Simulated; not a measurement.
**Ba2CeSnO6 (Fm-3m): the gap up the ladder of methods**

Aim: the gap of Ba2CeSnO6 (Fm-3m) at several levels of theory on one structure, with the time that each takes.

Method: density functionals, hybrids and G0W0, plane waves, PAW.

In doubt: a part-filled 4f shell, where there is one, can sit in one of many states (step 5), so energies may not be the lowest and differences between runs may mislead; derivatives with an open 4f shell can jump between states (step 5), which bears on forces and vibrations.

**1. Starting point**

It takes space group Fm-3m (No. 225, cubic). Conventional cell: a = 8.659 Å, b = 8.659 Å, c = 8.659 Å, α = 90.00°, β = 90.00°, γ = 90.00°. Nearest to Ba lie 12 O at 3.06 Å. Nearest to Ce lie 6 O at 2.23 Å. Nearest to Sn lie 6 O at 2.10 Å. Nearest to O lie 1 Sn at 2.10 Å and 1 Ce at 2.23 Å and 4 Ba at 3.06 Å. Farther neighbours and most contacts between anions are not listed.

The cell and positions are those that the Materials Project relaxed with its own functionals (PBE, PBE+U or r2SCAN), kept fixed. Spin-orbit coupling is left out unless a step names it.

The logs state that the PAW files were generated under PBE.

**2. LDA on the 6×6×6 mesh**

This step: DFT, LDA, plane waves, PAW; PAW set soft_1.

input.yaml

```yaml
crystal:
  lattice:
    - [0.0, 4.32948904, 4.32948904]
    - [4.32948904, 0.0, 4.32948904]
    - [4.32948904, 4.32948904, 0.0]
  atoms:
    - { symbol: Ba, position: [0.25, 0.25, 0.25] }
    - { symbol: Ba, position: [0.75, 0.75, 0.75] }
    - { symbol: Ce, position: [0.0, 0.0, 0.0] }
    - { symbol: Sn, position: [0.5, 0.5, 0.5] }
    - { symbol: O, position: [0.74212518, 0.25787482, 0.25787482] }
    - { symbol: O, position: [0.25787482, 0.74212518, 0.74212518] }
    - { symbol: O, position: [0.25787482, 0.74212518, 0.25787482] }
    - { symbol: O, position: [0.74212518, 0.25787482, 0.74212518] }
    - { symbol: O, position: [0.25787482, 0.25787482, 0.74212518] }
    - { symbol: O, position: [0.74212518, 0.74212518, 0.25787482] }
kpoints:
  mp_grid: { grid: [6, 6, 6] }
  band_path:
    path:
      - [0.0, 0.0, 0.0]
      - [0.5, 0.0, 0.5]
      - [0.625, 0.25, 0.625]
      - [0.375, 0.375, 0.75]
      - [0.5, 0.5, 0.5]
      - [0.5, 0.25, 0.75]
    npoints: 1
hamiltonian:
  xc: lda
  pseudopotentials: { kind: paw, paw: { folder: soft_1 }, xc_functional: pbe }
scf:
  occupations: { method: fixed }
  n_extra_bands: 7
output:
  eigenvalues: true
  forces: true
  stress: true
```

The run is started by

```sh
$ dft run input.yaml --threads 2 --pin off --max-ram 92160MiB --backend cuda --events-out ev --progress --plain --runs-dir out --devices 1 --max-vram 13GiB
```

Numbers of over 12 decimals in the logs are rounded to 6 here.

The program printed:

```text
scf.n_extra_bands = 7 over 41 filled bands (N_el = 82.0): the run solves 48 bands
GPUs: using 1 of 1 available (devices: 1).
Engine: dft, x86_64-unknown-linux-gnu
Pseudopotentials: kind: paw
Pseudopotential: Ba, paw, valence charge 10, recommended cutoff 420 eV (normal), soft_1/Ba.paw
Pseudopotential: Ce, paw, valence charge 12, recommended cutoff 420 eV (normal), soft_1/Ce.paw
Pseudopotential: Sn, paw, valence charge 14, recommended cutoff 420 eV (normal), soft_1/Sn.paw
Pseudopotential: O, paw, valence charge 6, recommended cutoff 420 eV (normal), soft_1/O.paw
Functional definition: SPW92
  exchange = slater_x
  correlation = pw_c
device memory: the entry about to start is reckoned to put 3.2 GiB on a device that reports 48.0 GiB free (of which the cap on the GPU budget leaves the run 13.0 GiB)
GPU FFT provider: cuFFT
GPU libraries: cuBLAS 13.8.2, cuFFT 12.4.0, cuSOLVER 12.3.4
Crystal: 10 atoms, lattice volume = 162.308 Å³
Basis set: ecut = 420 eV, 3143 PW (Γ)
Bands: 48, of which v1, the nominal top of the filled ones, is band 41 counted from 1 (40 counted from 0)
Symmetry: 48 space group operations
Space group: Fm-3m (ITA 225), of the structure as read, at distance tolerance 5.5e-5 Å
k-points: 16 of 216
Non-local potential: Ba, projectors of the file, l = 0: 3, l = 1: 2, l = 2: 2, l = 3: 2
Non-local potential: Ce, projectors of the file, l = 0: 3, l = 1: 2, l = 2: 2, l = 3: 3
Non-local potential: Sn, projectors of the file, l = 0: 2, l = 1: 2, l = 2: 2, l = 3: 1
Non-local potential: O, projectors of the file, l = 0: 2, l = 1: 2, l = 2: 1
PAW form: soft (Blöchl's): semilocal exchange-correlation on the pseudo side does not see the compensation charge
PAW frozen core: Ba, regenerated for the run's functional, and the local potential with it (the file was generated under x = pbe(κ = 0.804, μ = 0.219515), c = pbe(β = 0.066725))
PAW frozen core: Ce, regenerated for the run's functional, and the local potential with it (the file was generated under x = pbe(κ = 0.804, μ = 0.219515), c = pbe(β = 0.066725))
PAW frozen core: Sn, regenerated for the run's functional, and the local potential with it (the file was generated under x = pbe(κ = 0.804, μ = 0.219515), c = pbe(β = 0.066725))
PAW frozen core: O, regenerated for the run's functional, and the local potential with it (the file was generated under x = pbe(κ = 0.804, μ = 0.219515), c = pbe(β = 0.066725))
PAW one-centre angular grid: Ba, 194 points (default); XC on 64 Gauss nodes
PAW one-centre angular grid: Ce, 590 points (default); XC on 64 Gauss nodes
PAW one-centre angular grid: Sn, 590 points (default); XC on 64 Gauss nodes
PAW one-centre angular grid: O, 110 points (default); XC on 64 Gauss nodes
Initial density: superposition of atomic densities (chi_scale 0.1, normalization cell, long waves kept (reshape's long-wave potential 0.01 eV rms))
Initial wavefunctions: pseudopotential atomic-orbital guess
GPU buffer pool allocated for 91125 grid points (all kernels)
GPU transforms: local potential and band sums: pruned to the plane-wave sphere, on 45×45×45
Functional: x = slater, c = lda
SCF iter   1: F=—  HF=-27186.246289 eV  |F-HF|=—  |Δ(HF+E_count)|=         —  Δρ=1.56e-1  dr2=7.24e1  ethr=3.10e-3  ⟨swp⟩=4.1  Hψ=2753  notcnv=0  defer=36
preconditioner: auto → Resta (q_TF=auto, 2.435 Å⁻¹)  ε∞=7.9  [insulator: Δε(μ)=0.052 eV  Ē_g=9.690 eV  n_scr=50 (ndim 8)  ℏωp=25.4 eV  f_vac=0.000  ε∞_Penn≈7.9]
SCF iter   2: F=—  HF=-27190.770222 eV  |F-HF|=—  |Δ(HF+E_count)|=    4.52e0  Δρ=1.25e-1  dr2=2.72e1  ethr=3.10e-3  ⟨swp⟩=6.6  Hψ=2709  notcnv=0  defer=76
SCF iter   3: F=—  HF=-27183.767883 eV  |F-HF|=—  |Δ(HF+E_count)|=    7.00e0  Δρ=6.83e-2  dr2=8.52e0  ethr=3.10e-3  ⟨swp⟩=3.7  Hψ=1907  notcnv=0  defer=74
[...]
SCF iter   8: F=—  HF=-27181.808335 eV  |F-HF|=—  |Δ(HF+E_count)|=   4.78e-2  Δρ=4.07e-2  dr2=3.81e0  ethr=1.65e-3  ⟨swp⟩=1.9  Hψ=827  notcnv=0  defer=56
SCF iter   9: F=—  HF=-27181.530362 eV  |F-HF|=—  |Δ(HF+E_count)|=   2.78e-1  Δρ=3.56e-2  dr2=2.92e0  ethr=1.65e-3  ⟨swp⟩=3.6  Hψ=872  notcnv=0  defer=44
SCF iter  10: F=—  HF=-27181.185947 eV  |F-HF|=—  |Δ(HF+E_count)|=   3.44e-1  Δρ=2.66e-2  dr2=1.61e0  ethr=1.65e-3  ⟨swp⟩=3.4  Hψ=1024  notcnv=0  defer=46
SCF iter  11: F=—  HF=-27181.005592 eV  |F-HF|=—  |Δ(HF+E_count)|=   1.80e-1  Δρ=1.85e-2  dr2=7.67e-1  ethr=1.65e-3  ⟨swp⟩=2.7  Hψ=917  notcnv=0  defer=45
SCF iter  12: F=—  HF=-27180.877564 eV  |F-HF|=—  |Δ(HF+E_count)|=   1.28e-1  Δρ=2.57e-3  dr2=9.44e-3  ethr=9.35e-4  ⟨swp⟩=2.9  Hψ=1026  notcnv=0  defer=46
SCF iter  13: F=—  HF=-27180.876320 eV  |F-HF|=—  |Δ(HF+E_count)|=   1.24e-3  Δρ=1.41e-3  dr2=3.28e-3  ethr=1.15e-5  ⟨swp⟩=3.4  Hψ=1533  notcnv=0  defer=70
SCF iter  14: F=—  HF=-27180.884262 eV  |F-HF|=—  |Δ(HF+E_count)|=   7.94e-3  Δρ=5.15e-3  dr2=6.43e-2  ethr=4.00e-6  ⟨swp⟩=3.4  Hψ=1638  notcnv=0  defer=72  recentre
SCF iter  15: F=—  HF=-27180.875206 eV  |F-HF|=—  |Δ(HF+E_count)|=   9.06e-3  Δρ=1.33e-3  dr2=4.10e-3  ethr=4.00e-6  ⟨swp⟩=3.2  Hψ=1555  notcnv=0  defer=69
SCF iter  16: F=—  HF=-27180.874635 eV  |F-HF|=—  |Δ(HF+E_count)|=   5.71e-4  Δρ=4.13e-4  dr2=3.72e-4  ethr=4.00e-6  ⟨swp⟩=2.1  Hψ=908  notcnv=0  defer=64
SCF iter  17: F=—  HF=-27180.874515 eV  |F-HF|=—  |Δ(HF+E_count)|=   1.20e-4  Δρ=2.15e-4  dr2=1.07e-4  ethr=4.54e-7  ⟨swp⟩=2.0  Hψ=877  notcnv=0  defer=70
SCF iter  18: F=—  HF=-27180.874518 eV  |F-HF|=—  |Δ(HF+E_count)|=   3.07e-6  Δρ=7.66e-6  dr2=1.14e-7  ethr=1.31e-7  ⟨swp⟩=2.0  Hψ=955  notcnv=0  defer=72
SCF iter  19: F=—  HF=-27180.874708 eV  |F-HF|=—  |Δ(HF+E_count)|=   1.89e-4  Δρ=2.26e-6  dr2=9.34e-9  ethr=1.22e-10  ⟨swp⟩=14.3  Hψ=4248  notcnv=0
SCF iter  20: F=-27180.874708 eV  HF=-27180.874708 eV  |F-HF|=5.34e-9  |Δ(HF+E_count)|=  9.39e-10  Δρ=1.41e-6  dr2=5.42e-9  ethr=1.14e-11  ⟨swp⟩=2.2  Hψ=2654  notcnv=0
SCF 1 converged in 20 iterations: F = -27180.874708 eV  dr2 = 5.42e-9
[...]
device memory: the entry about to start is reckoned to put 2.2 GiB on a device that reports 45.4 GiB free (of which the cap on the GPU budget leaves the run 13.0 GiB)
NSCF: frozen V_eff on 6 k-points
SCF converged after 20 iterations
Free energy (F): -27180.874708 eV
Harris-Foulkes:  -27180.874708 eV  (|F-HF|=5.34e-9)
Internal energy: -27180.874708 eV  (E = F + TS)
E sigma→0 (E₀):  -27180.874708 eV
Fermi energy:    8.517816 eV
--- Per-component energies (eV) ---
  E_band       = -124.535387
  E_kinetic    = 1729.749866
  E_local      = -4209.839256  (includes V_loc(G=0)·N_el)
  E_nonlocal   = 768.678679
  E_hartree    = 1705.465960
  E_xc         = -1088.493596
  E_vxc        = -1056.464526  (∫ρ·V_xc dr)
  E_paw        = -20588.381664  (= ΣΔE_a)
  E_vpaw       = -767.599097  (= ΣTr[D̂ρ^β])
  E_aug_tail   = 0.005003  (compensation charges beyond the density's cutoff)
  E_ewald      = -5500.065685
  E_core_change = 2.005986  (= ΣΔE_core)
  E_smearing   = -0.000000  (= −TS)
  E_closure    = 0.000000  (closes the sum)
  Σ components = -27180.874708   (vs F -27180.874708, Δ=0.00e0)
--- Forces (eV/Å), atoms counted from 1 ---
  atom   1  Ba    -0.00000000    -0.00000000     0.00000000
  atom   2  Ba    -0.00000000    -0.00000000     0.00000000
  atom   3  Ce     0.00000000     0.00000000     0.00000000
  atom   4  Sn     0.00000000    -0.00000000     0.00000000
  atom   5  O      0.07683176    -0.00000000     0.00000000
  atom   6  O     -0.07683176     0.00000000     0.00000000
  atom   7  O      0.00000000     0.07683176    -0.00000000
  atom   8  O     -0.00000000    -0.07683176    -0.00000000
  atom   9  O      0.00000000     0.00000000     0.07683176
  atom  10  O      0.00000000     0.00000000    -0.07683176
  max |Σ_I F_I| component: 1.39e-17 eV/Å
--- Stress (GPa, compression-positive) ---
       -8.935811       0.000000      -0.000000
       -0.000000      -8.935811       0.000000
        0.000000       0.000000      -8.935811
  P = ⅓ Tr σ = -8.9358 GPa (-89.358 kbar)
--- Band table (eV; the first three rows and the last of 16) ---
  k-point 0: bands = [... 37 lower, 7.7654, 8.5178, 8.5178, 8.5178, 10.6713, 10.9668, 10.9668, 10.9668, ... 3 higher]
  k-point 1: bands = [... 37 lower, 7.7749, 8.4150, 8.4150, 8.4370, 10.6719, 10.9527, 10.9527, 10.9810, ... 3 higher]
  k-point 2: bands = [... 37 lower, 7.8546, 8.2291, 8.2919, 8.2919, 10.6710, 10.9315, 10.9315, 10.9940, ... 3 higher]
  k-point 15: bands = [... 37 lower, 7.7447, 7.8445, 8.1011, 8.3961, 10.6757, 10.9202, 10.9330, 10.9562, ... 3 higher]
```

The job ended after 9.4 s (1 × NVIDIA H100 80GB HBM3 (shared by 6 runs) with 2 threads of AMD EPYC 7R13 (Zen 3), shared host; peak memory 0.95 GiB; 12 s of CPU time).

In the SCF lines HF is the Harris–Foulkes energy and dr2 the Hartree energy of the density residual, in eV; the loop may stop once dr2 is under the threshold and the program's other checks hold. Hψ counts applications of the Hamiltonian.

This step gave:

```yaml
pressure: -8.936 GPa
gap: 2.152 eV
valence_top_at: Γ
conduction_bottom_at: L
least_direct_gap: 2.153 eV
```

Over mesh and listed points the gap is 2.152 eV, from k = Γ to k = (0.500, 0.500, 0.500). The least direct gap found is 2.153 eV, at k = Γ. The pressure in this cell is -9 GPa; the cell is kept. The program's warnings for this run: metallic iterate.

**3. PBEsol on the 6×6×6 mesh**

This step: DFT, PBEsol, plane waves, PAW; PAW set soft_1.

input.yaml: that of step 2 with these lines changed.

```diff
@@ -28,3 +28,3 @@
 hamiltonian:
-  xc: lda
+  xc: pbesol
   pseudopotentials: { kind: paw, paw: { folder: soft_1 }, xc_functional: pbe }
```

The program printed:

```text
[...]
GPUs: using 1 of 1 available (devices: 1).
[...]
GPU FFT provider: cuFFT
GPU libraries: cuBLAS 13.8.2, cuFFT 12.4.0, cuSOLVER 12.3.4
Crystal: 10 atoms, lattice volume = 162.308 Å³
Basis set: ecut = 420 eV, 3143 PW (Γ), exchange–correlation on 90×90×90 points (8 copies of the dense FFT grid, shifted against one another)
Bands: 48, of which v1, the nominal top of the filled ones, is band 41 counted from 1 (40 counted from 0)
Symmetry: 48 space group operations
[...]
k-points: 16 of 216
[...]
GPU buffer pool allocated for 91125 grid points (all kernels)
[...]
SCF iter   1: F=—  HF=-27542.698675 eV  |F-HF|=—  |Δ(HF+E_count)|=         —  Δρ=1.42e-1  dr2=6.08e1  ethr=3.10e-3  ⟨swp⟩=4.1  Hψ=2755  notcnv=0  defer=35
[...]
atom   5  O      0.01027787    -0.00000000    -0.00000000
  atom   6  O     -0.01027787     0.00000000    -0.00000000
  atom   7  O      0.00000000     0.01027787    -0.00000000
  atom   8  O     -0.00000000    -0.01027787     0.00000000
  atom   9  O     -0.00000000    -0.00000000     0.01027787
  atom  10  O     -0.00000000    -0.00000000    -0.01027787
  max |Σ_I F_I| component: 1.27e-17 eV/Å
--- Stress (GPa, compression-positive) ---
       -5.442616      -0.000000      -0.000000
        0.000000      -5.442616      -0.000000
       -0.000000       0.000000      -5.442616
  P = ⅓ Tr σ = -5.4426 GPa (-54.426 kbar)
--- Band table (eV; the first three rows and the last of 16) ---
  k-point 0: bands = [... 37 lower, 8.0029, 8.7525, 8.7525, 8.7525, 10.9389, 11.2385, 11.2385, 11.2385, ... 3 higher]
  k-point 1: bands = [... 37 lower, 8.0129, 8.6503, 8.6503, 8.6720, 10.9393, 11.2244, 11.2244, 11.2525, ... 3 higher]
  k-point 2: bands = [... 37 lower, 8.0930, 8.4648, 8.5284, 8.5284, 10.9382, 11.2032, 11.2032, 11.2688, ... 3 higher]
  k-point 15: bands = [... 37 lower, 7.9837, 8.0804, 8.3389, 8.6313, 10.9426, 11.1918, 11.2046, 11.2281, ... 3 higher]
[key lines of the parts left out:]
SCF converged after 15 iterations
Free energy (F): -27537.767746 eV
Fermi energy:    8.752508 eV
```

Wall time 4.2 s (1 × NVIDIA H100 80GB HBM3 (shared by 6 runs) with 2 threads); peak memory 0.99 GiB.

This step gave:

```yaml
pressure: -5.443 GPa
gap: 2.184 eV
valence_top_at: Γ
conduction_bottom_at: L
least_direct_gap: 2.186 eV
```

Over mesh and listed points the gap is 2.184 eV, from k = Γ to k = (0.500, 0.500, 0.500). The least direct gap found is 2.186 eV, at k = Γ. The pressure in this cell is -5 GPa; the cell is kept. PBEsol against LDA: 2.184 − 2.152 = +0.032 eV, with the same mesh, files and cutoff, and both edges at the same k points.

**4. PBE on the 6×6×6 mesh**

Levels along a band path and on the mesh show where this functional puts the band edges.

This step: DFT, PBE, plane waves, PAW; PAW set soft_1.

input.yaml: that of step 3 with these lines changed.

```diff
@@ -20,14 +20,10 @@
     path:
-      - [0.0, 0.0, 0.0]
-      - [0.5, 0.0, 0.5]
-      - [0.625, 0.25, 0.625]
-      - [0.375, 0.375, 0.75]
-      - [0.5, 0.5, 0.5]
-      - [0.5, 0.25, 0.75]
-    npoints: 1
+      - [[0.0, 0.0, 0.0], [0.5, 0.0, 0.5], [0.625, 0.25, 0.625]]
+      - [[0.375, 0.375, 0.75], [0.0, 0.0, 0.0], [0.5, 0.5, 0.5], [0.5, 0.25, 0.75], [0.5, 0.0, 0.5]]
+    npoints: 10
 hamiltonian:
-  xc: pbesol
-  pseudopotentials: { kind: paw, paw: { folder: soft_1 }, xc_functional: pbe }
+  xc: pbe
+  pseudopotentials: { kind: paw, paw: { folder: soft_1 } }
 scf:
-  occupations: { method: fixed }
+  occupations: { method: fermi_dirac, width: 0.02 }
   n_extra_bands: 7
@@ -37 +33,5 @@
   stress: true
+  write_density: true
+  write_potential: true
+  elf: true
+  volumetric_format: npy
```

The program printed:

```text
[...]
GPUs: using 1 of 1 available (devices: 1).
[...]
GPU FFT provider: cuFFT
GPU libraries: cuBLAS 13.8.2, cuFFT 12.4.0, cuSOLVER 12.3.4
Crystal: 10 atoms, lattice volume = 162.308 Å³
Basis set: ecut = 420 eV, 3143 PW (Γ), exchange–correlation on 90×90×90 points (8 copies of the dense FFT grid, shifted against one another)
[...]
k-point 0: bands = [... 37 lower, 8.1700, 8.9101, 8.9101, 8.9101, 11.0995, 11.4009, 11.4009, 11.4009, ... 3 higher]
  k-point 1: bands = [... 37 lower, 8.1799, 8.8105, 8.8105, 8.8312, 11.0998, 11.3875, 11.3875, 11.4145, ... 3 higher]
  k-point 2: bands = [... 37 lower, 8.2597, 8.6277, 8.6906, 8.6906, 11.0986, 11.3669, 11.3669, 11.4378, ... 3 higher]
  k-point 15: bands = [... 37 lower, 8.1567, 8.2485, 8.5065, 8.7912, 11.1025, 11.3558, 11.3682, 11.3908, ... 3 higher]
[key lines of the parts left out:]
SCF converged after 10 iterations
Free energy (F): -27916.203898 eV
Fermi energy:    9.974192 eV
P = ⅓ Tr σ = -0.7621 GPa (-7.621 kbar)
```

Elapsed: 11 s, on 1 × NVIDIA H100 80GB HBM3 (shared by 6 runs) with 2 threads; peak memory 1 GiB; 11 s of CPU time.

This step gave:

```yaml
pressure: -0.7621 GPa
gap: 2.187 eV
valence_top_at: Γ
conduction_bottom_at: L
least_direct_gap: 2.189 eV
```

Over mesh and path the gap is 2.187 eV, from k = Γ to k = (0.500, 0.500, 0.500). The least direct gap found is 2.189 eV, at k = Γ. PBE against PBEsol: 2.187 − 2.184 = +0.003 eV, with the same mesh, files and cutoff, and both edges at the same k points.

**5. PBE+SOC on the 6×6×6 mesh**

This run has two-component orbitals with spin-orbit coupling.

This step: DFT, PBE with spin-orbit coupling, plane waves, PAW; PAW set soft_1.

input.yaml: that of step 4 with these lines changed.

```diff
@@ -20,11 +20,18 @@
     path:
-      - [[0.0, 0.0, 0.0], [0.5, 0.0, 0.5], [0.625, 0.25, 0.625]]
-      - [[0.375, 0.375, 0.75], [0.0, 0.0, 0.0], [0.5, 0.5, 0.5], [0.5, 0.25, 0.75], [0.5, 0.0, 0.5]]
-    npoints: 10
+      - [0.0, 0.0, 0.0]
+      - [0.5, 0.0, 0.5]
+      - [0.625, 0.25, 0.625]
+      - [0.375, 0.375, 0.75]
+      - [0.5, 0.5, 0.5]
+      - [0.5, 0.25, 0.75]
+    npoints: 1
 hamiltonian:
   xc: pbe
-  pseudopotentials: { kind: paw, paw: { folder: soft_1 } }
+  pseudopotentials: { kind: paw_fr, paw: { folder: soft_1 } }
 scf:
-  occupations: { method: fermi_dirac, width: 0.02 }
-  n_extra_bands: 7
+  occupations: { method: fixed }
+  n_extra_bands: 14
+magnetization:
+  noncollinear: true
+  spin_orbit: true
 output:
@@ -33,5 +40 @@
   stress: true
-  write_density: true
-  write_potential: true
-  elf: true
-  volumetric_format: npy
```

The program printed:

```text
[...]
GPUs: using 1 of 1 available (devices: 1).
[...]
non-collinear run that drives no moment, with spin-orbit: no starting moment large enough to seed its density (crystal.atoms[].spin), no starting occupations that ask for one, no magnetisation constraint and no magnetic field, so the semilocal B_xc is pinned to zero
[...]
k-point 1: bands = [... 78 lower, 8.8203, 8.8203, 8.8270, 8.8270, 11.0396, 11.0396, 11.3692, 11.3692, ... 10 higher]
  k-point 2: bands = [... 78 lower, 8.6299, 8.6299, 8.7542, 8.7542, 11.0370, 11.0370, 11.3114, 11.3114, ... 10 higher]
  k-point 15: bands = [... 78 lower, 8.5112, 8.5112, 8.7893, 8.7893, 11.0356, 11.0356, 11.2876, 11.2876, ... 10 higher]
[key lines of the parts left out:]
SCF converged after 15 iterations
Magnetization: |M| = 0.0000 μB,  M = (+0.0000, +0.0000, +0.0000) μB
Free energy (F): -27933.775587 eV
Fermi energy:    8.909966 eV
P = ⅓ Tr σ = -0.8076 GPa (-8.076 kbar)
```

Wall time 14 s (1 × NVIDIA H100 80GB HBM3 (shared by 6 runs) with 2 threads); peak memory 1.2 GiB.

Numbers from this step:

| Quantity | Value |
| --- | --- |
| pressure | -0.8076 GPa |
| gap | 2.122 eV |
| valence top at | Γ |
| conduction bottom at | X |
| least direct gap | 2.131 eV |

Over mesh and listed points the gap is 2.122 eV, from k = Γ to k = (0.500, 0.000, 0.500). The least direct gap found is 2.131 eV, at k = Γ. PBE+SOC against PBE: 2.122 − 2.187 = −0.065 eV. Mesh, set of files and cutoff are the same, but the conduction bottom lies at another k point, so this need not be the shift of one pair of states. The spin-orbit run sees mesh and listed points alone, so its gap is an upper bound: the coupling can move an edge off these points, and the change over the zone, its sign included where it is small, is not known.

[end of part 1 of 3]

[Paths, hosts, dates, memory and timing lines, banners, echoed tables and standing remarks are left out of the program output.]

[Logs are printed without paths, hosts, clocks, repeated set-up lines and the standing remarks that a program may print on its own settings, such as how far it seeks lower states.]

[Runs of the session that timed out or met a known fault of the program may be left out.]

[Cells called generated may have been cut or substituted from an entry of the Crystallography Open Database or the Materials Project.]

[Hosts, paths, dates, database ids (printed as entryN), source tags and the programs' standing remarks are cut or masked in the printed files.]

[Where an RPA ε∞ is given, it is that of the G0W0 mesh and is not shown converged in it. Names of k-points follow the symmetry that the program found, which can be lower than the space group named. Band edges on a path are those of the sampled points; other points can move an edge, and change direct to indirect where valleys lie close.]

[Hybrid gaps are those of their k-mesh and are not shown converged in it.]
